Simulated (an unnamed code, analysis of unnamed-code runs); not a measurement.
# Formation energy and levels of the vacancy V_Na in Na2MoO4 (Fd-3m)

Wanted: the transition levels of a vacancy in Na2MoO4 (Fd-3m), from a cell of 56 host atoms with 1 Na taken out.

Calculated with the unnamed code; place-levels on PBEsol runs: charge-transition levels and formation energies with image-charge correction and potential alignment at the atomic sites; PAW set soft_1.

## Step 1: Starting point

The cell holds 55 atoms: 15 Na, 8 Mo and 32 O. Cell: a = 9.086 Å, b = 9.086 Å, c = 9.086 Å, α = 90.0°, β = 90.0°, γ = 90.0°. It derives from Na2MoO4 (space group Fd-3m). Nearest the centre at fractional (0.375, 0.625, 0.875): O53 at 2.39 Å, O24 at 2.39 Å, O43 at 2.39 Å, O33 at 2.39 Å, O49 at 2.39 Å, O29 at 2.39 Å, Na4 at 3.21 Å, Na7 at 3.21 Å.

The host's dielectric constants go in as inputs: 2.94 for the electrons alone, 6.43 with the ions, from a response run on this crystal (DFPT, PBEsol) at that run's own cell.

The cell's shortest repeat is 9.1 Å.

## Step 2: What was run first

A transition level is the Fermi level at which two charge states cost the same, so each charge needs its own total energy, at its own relaxed structure.

Each atom starts 0.05 Å or so off its site in a random direction: a symmetric start keeps its symmetry, and would miss off-centre moves and Jahn–Teller distortions. Forces are taken at the zone centre alone. The cell holds 1 electron more than the neutral one, with a uniform background that keeps it neutral on the whole.

The sampling was tested on the host first: at the k-points planned (1x1x1 Gamma-centred) its energy lies 0.003 eV an atom from the dense-mesh value, under the bound of 0.02 eV set for this test; that bounds the host's error, not the defect's.

One of the inputs; charge, spin and start change from state to state.

File qm1.relax_smeared/input.yaml:

```yaml
crystal:
  lattice:
    - [9.08595436, 0.0, 0.0]
    - [0.0, 9.08595436, 0.0]
    - [0.0, 0.0, 9.08595436]
  atoms:
    - { symbol: Na, position: [0.125, 0.125, 0.125] }
    - { symbol: Na, position: [0.125, 0.625, 0.625] }
    - { symbol: Na, position: [0.625, 0.125, 0.625] }
[... 1 atom line left out ...]
    - { symbol: Na, position: [0.125, 0.375, 0.375] }
[... 1 atom line left out ...]
    - { symbol: Na, position: [0.625, 0.375, 0.875] }
    - { symbol: Na, position: [0.625, 0.875, 0.375] }
[... 1 atom line left out ...]
    - { symbol: Na, position: [0.375, 0.875, 0.625] }
    - { symbol: Na, position: [0.875, 0.375, 0.625] }
[... 6 atom lines left out ...]
    - { symbol: Mo, position: [0.0, 0.5, 0.0] }
    - { symbol: Mo, position: [0.5, 0.0, 0.0] }
    - { symbol: Mo, position: [0.5, 0.5, 0.5] }
    - { symbol: Mo, position: [0.25, 0.25, 0.75] }
    - { symbol: Mo, position: [0.25, 0.75, 0.25] }
[... 1 atom line left out ...]
    - { symbol: Mo, position: [0.75, 0.75, 0.75] }
    - { symbol: O, position: [0.36275191, 0.36275191, 0.86275191] }
[... 4 atom lines left out ...]
    - { symbol: O, position: [0.38724809, 0.61275191, 0.61275191] }
[... 3 atom lines left out ...]
    - { symbol: O, position: [0.11275191, 0.61275191, 0.88724809] }
[... 4 atom lines left out ...]
    - { symbol: O, position: [0.61275191, 0.38724809, 0.61275191] }
[... 4 atom lines left out ...]
    - { symbol: O, position: [0.63724809, 0.63724809, 0.86275191] }
[... 1 atom line left out ...]
    - { symbol: O, position: [0.13724809, 0.86275191, 0.13724809] }
[... 3 atom lines left out ...]
    - { symbol: O, position: [0.38724809, 0.88724809, 0.88724809] }
[... 3 atom lines left out ...]
    - { symbol: O, position: [0.36275191, 0.63724809, 0.13724809] }
[... 1 atom line left out ...]
    - { symbol: O, position: [0.86275191, 0.63724809, 0.63724809] }
  supercell: [1, 1, 1]
  defects: [{ vacancy: 13 }]
total_charge: -1
basis:
  ecutwfc: 420
  xc_grid: 2
hamiltonian:
  xc: pbesol
  pseudopotentials: { kind: paw, paw: { folder: soft_1 }, xc_functional: pbe }
kpoints:
  mp_grid: { grid: [1, 1, 1] }
scf:
  occupations: { method: fermi_dirac, width: 0.01 }
  max_iter: 100
output:
  forces: true
  charged_corrections: { epsilon: 2.94, static_epsilon: 6.43 }
relax:
  f_tol: 0.01
  max_steps: 80
  random_displacement: { amplitude: 0.05, seed: 5384 }
checkpoint:
  write: "../qm1.relax_smeared.run"
  compress: false
  write_wavefunctions: true
  write_every: 100000
```

On the command line:

```console
> dft run input.yaml --threads 4 --pin off --max-ram 7536MiB --backend cpu --events-out ev --progress --plain --runs-dir out
```

The run of this state that the levels use, under PBEsol:

File qm1.point/input.yaml:

```yaml
crystal:
  checkpoint: "../qm1.relax_smeared.run"
  host: checkpoint
total_charge: -1
basis:
  ecutwfc: 420
  xc_grid: 2
hamiltonian:
  xc: pbesol
  pseudopotentials: { kind: paw, paw: { folder: soft_1 }, xc_functional: pbe }
kpoints:
  mp_grid: { grid: [1, 1, 1] }
scf:
  occupations: { method: fermi_dirac, width: 0.01 }
  max_iter: 100
output:
  forces: true
  eigenvalues: true
  charged_corrections:
    epsilon: 2.94
    static_epsilon: 6.43
    defect_position: [0.375, 0.625, 0.875]
  eigenstates: { localisation: true }
  populations: true
  band_densities: [{ bands: [v1, v1] }, { bands: [c1, c1] }]
  write_density: true
  write_potential: true
  volumetric_format: npy
checkpoint:
  read: "../qm1.relax_smeared.run"
  write: "../qm1.point.run"
  compress: false
  write_wavefunctions: false
  write_every: 100000
```

Relaxations under PBEsol at the zone centre alone; times on 4 threads of Arm Neoverse V1, shared host:

```csv
charge,moment (μB),occupations,outcome,steps,largest displacement against the far atoms (Å),time
−1,0,fermi-dirac,converged,5,0.14,25 s
0,1,fermi-dirac,converged,6,0.14,79 s
```

Single points under PBEsol at the zone centre alone; times on 4 threads of Arm Neoverse V1, shared host:

```csv
charge,moment (μB),occupations,outcome,time
−1,0,fermi-dirac,converged,4.5 s
0,1,fermi-dirac,converged,15 s
```

Distances (Å) from the ideal centre to the nearest atoms after relaxation with PBEsol:

```csv
charge,moment (μB),1.,2.,3.,4.,5.,6.
−1,0,O 2.51,O 2.52,O 2.52,O 2.52,O 2.52,O 2.52
0,1,O 2.51,O 2.51,O 2.51,O 2.51,O 2.51,O 2.51
```

## Step 3: Placing the levels, PBEsol

A charged cell interacts with its images and the background, and its potential has another zero than the host's. place-levels removes the first by a point-charge model, screened by the static dielectric constant since the ions have relaxed around the charge, and the second by comparing potentials at atoms far from the defect.

The host is a run of the defect-free crystal in the same cutoffs, grids and k-points, so that basis and sampling errors cancel in part in the differences. Its band edges come from a run of the primitive cell that searches the zone for them. Chemical potentials are energies per atom of Na (bcc), run with the same functional and cutoff.

File levels.point.yaml:

```yaml
host:
  run: host.point.run
  levels_from: { run: edges.point.run }
states: [qm1.point.run, q0_M1.point.run]
geometry_from:
  qm1.point.run: qm1.relax_smeared.run
  q0_M1.point.run: q0_M1.relax_smeared.run
  host.point.run: host.relax.run
chemical_potentials:
  Na:
    energy: -1475.868459
    dataset: <sha256 of the dataset>
epsilon: 2.94
static_epsilon: 6.43
vertical:
  - { from: qm1.point.run, to: qm1.point_neutral.run }
```

On the command line:

```console
> dft place-levels levels.point.yaml -- --threads 4 --pin off --max-ram 7536MiB
```

Numbers of over 12 decimals in the logs are rounded to 6 here.

The program printed:

```text
[... repeated set-up lines and file paths are left out, and long positions are rounded to six places ...]
(0/-1) 0.283 eV above the valence edge, 4.167 eV under the conduction edge
formation energy of charge 0: +4.930 eV with the Fermi level at the valence edge
formation energy of charge -1: +5.213 eV with the Fermi level at the valence edge
vertical -1 to 0: no energy, since no alignment is typed
  the change from vertical[0].from (qm1.point.run) to vertical[0].to (qm1.point_neutral.run): by its potential at epsilon 2.94 it stands at 0.373 0.625 0.875, with an rms radius of about 6.3 Å (3.6 3.6 3.6 Å across the planes of the cell's vectors); [...]
  edges by pbesol of host.levels_from (edges.point.run), its mesh sampled to repeats of 32.12 Å (the valence edge -0.006 eV and the conduction edge -0.022 eV from those of the host's own run), gap 4.450 eV; the host is sampled to repeats of 9.09 Å
  the defect's cells are sampled to repeats of 9.09 Å, like sampling
  charge 0: +0.000 eV for its dipole among its images, +0.000 omitted
  states[1] (q0_M1.point.run): levels filled in part (TS 0.017 eV): its energy is of no whole electron's
  charge -1: -79290.5322 eV with its correction of +0.458 eV, at epsilon 6.43, aligned at sites: -0.1083 eV, mean over 29 atomic sites at or beyond 4.54 Å from the defect at [0.3750, 0.6250, 0.8750], with +0.000000 for the charge's moments and without [...]
  of states[1] (q0_M1.point.run): its only k-point is the zone centre, where a defect's energies can be off by tenths of an eV or more: see "From the zone centre to a mesh" in the quickstart; stability_check_not_made; [...]
  of states[0] (qm1.point.run): it parts from the run at its places by a charge that spreads by about 3.6 Å along one vector (1.6 Å or more is wide), by its potential at epsilon 2.94, taken for that of held ions (one typed too small widens it), where the cell [...]
  of vertical[0].from (qm1.point.run): its only k-point is the zone centre, where a defect's energies can be off by tenths of an eV or more: see "From the zone centre to a mesh" in the quickstart; [...]
  vertical[0].to (qm1.point_neutral.run): levels filled in part (TS 0.018 eV): its energy is of no whole electron's
  of vertical[0].to (qm1.point_neutral.run): its only k-point is the zone centre, where a defect's energies can be off by tenths of an eV or more: see "From the zone centre to a mesh" in the quickstart; seeded_moment_not_kept; stability_check_not_made
```

Wall time 0.24 s (4 threads of Arm Neoverse V1, shared host).

Levels between the charges placed, in eV above the valence top:

```csv
,gap (eV),(0/−1)
PBEsol,4.45,0.28
```

Corrections by state:

```csv
charge,moment (μB),image terms and alignment (eV),band filling (eV),ε used,"over the lowest of its charge, as the program ranks them, band filling apart (eV)"
0,1.0,0.000,-,-,0.000
−1,0.0,0.458,-,6.43,0.000
```

The charged structures listed were also run neutral, and place-levels reads from each pair, by the potential or the spins, how wide the charge is by which they differ; that can be the carrier of either run.

```csv
charge,rms radius (Å),spread where it is widest against the cell (Å),wide from (Å),reading
−1,6.3,3.62,1.57,wide
```

The neutral runs of these pairs need not share the spin of the lowest neutral state, and very wide values only mean spread over the cell.

From the program's caveats on the states, each cut to its opening words:

- charge 0 (1 μB), −1: its only k-point is the zone centre, where a defect's energies can be off by tenths of an eV or more
- charge 0 (1 μB): flagged: stability check not made
- charge −1: it parts from the run at its places by a charge that spreads by about 3.6 Å along one vector (1.6 Å or more is wide), by its potential at epsilon 2.94, taken [...]

Chemical potentials of the elements' reference phases, run alike. Formation energies (elemental references), with the Fermi level at the valence top and at the conduction bottom (gap 4.45 eV):

```csv
charge,at valence top (eV),at conduction bottom (eV),correction included (eV)
0,4.93,4.93,0.00
−1,5.21,0.76,0.46
```

```tsv
Fermi level (eV)	lowest formation energy (eV)
0.00	4.93
0.40	4.81
0.81	4.40
1.21	4.00
1.62	3.60
2.02	3.19
2.43	2.78
2.83	2.38
3.24	1.98
3.64	1.57
4.05	1.17
4.45	0.76
```

## Step 4: Results

| Quantity | Value |
| --- | --- |
| gap of the host | 4.45 eV (PBEsol) |
| level (0/minus 1) | 0.28 eV above the valence top |
| lowest of the charges placed, just above the valence top (0.02 eV) | 0 |
| lowest of the charges placed, just below the conduction bottom (0.02 eV) | −1 |
| lowest formation energy at mid-gap of the charges run, elemental references | 2.99 eV |

In words: Of the charges placed (−1 and 0), the lowest changes at 0.28 eV (0/−1) above the valence top, in a gap of 4.45 eV. (0/−1) lies nearer to a band edge than the share of the finite-size correction in it (0.46 eV), and that correction holds for a localised charge alone. Charges above 0 and below −1 were not placed, so these runs say nothing of levels that involve them. States placed: 0 at 1 μB; −1 at 0 μB. Other spin states or structures, where not listed, weren't placed. Limits: sampling at the zone centre alone can move energies of charged and open-shell states by tenths of an eV or more in cells of this size; PBEsol makes the gap too small and tends to spread out bound carriers; where a gas molecule sets a chemical potential or the host's formation energy, its binding is uncorrected.

[Logs are printed without paths, hosts, clocks, repeated set-up lines and the standing remarks that a program may print on its own settings, such as how far it seeks lower states.]

[Hosts, paths, dates, database ids (printed as entryN), source tags and the programs' standing remarks are cut or masked in the printed files.]

[Where a table of states has a column of steps, it counts the stored structures, which are thinned; the runs took as many ionic steps or more.]

[A defect's name tells the site on which it was built; relaxed atoms can leave that site.]

[For some hosts the program warned that the k-mesh of the response run may be too coarse for force constants and the static dielectric constant; such warnings are not shown here.]
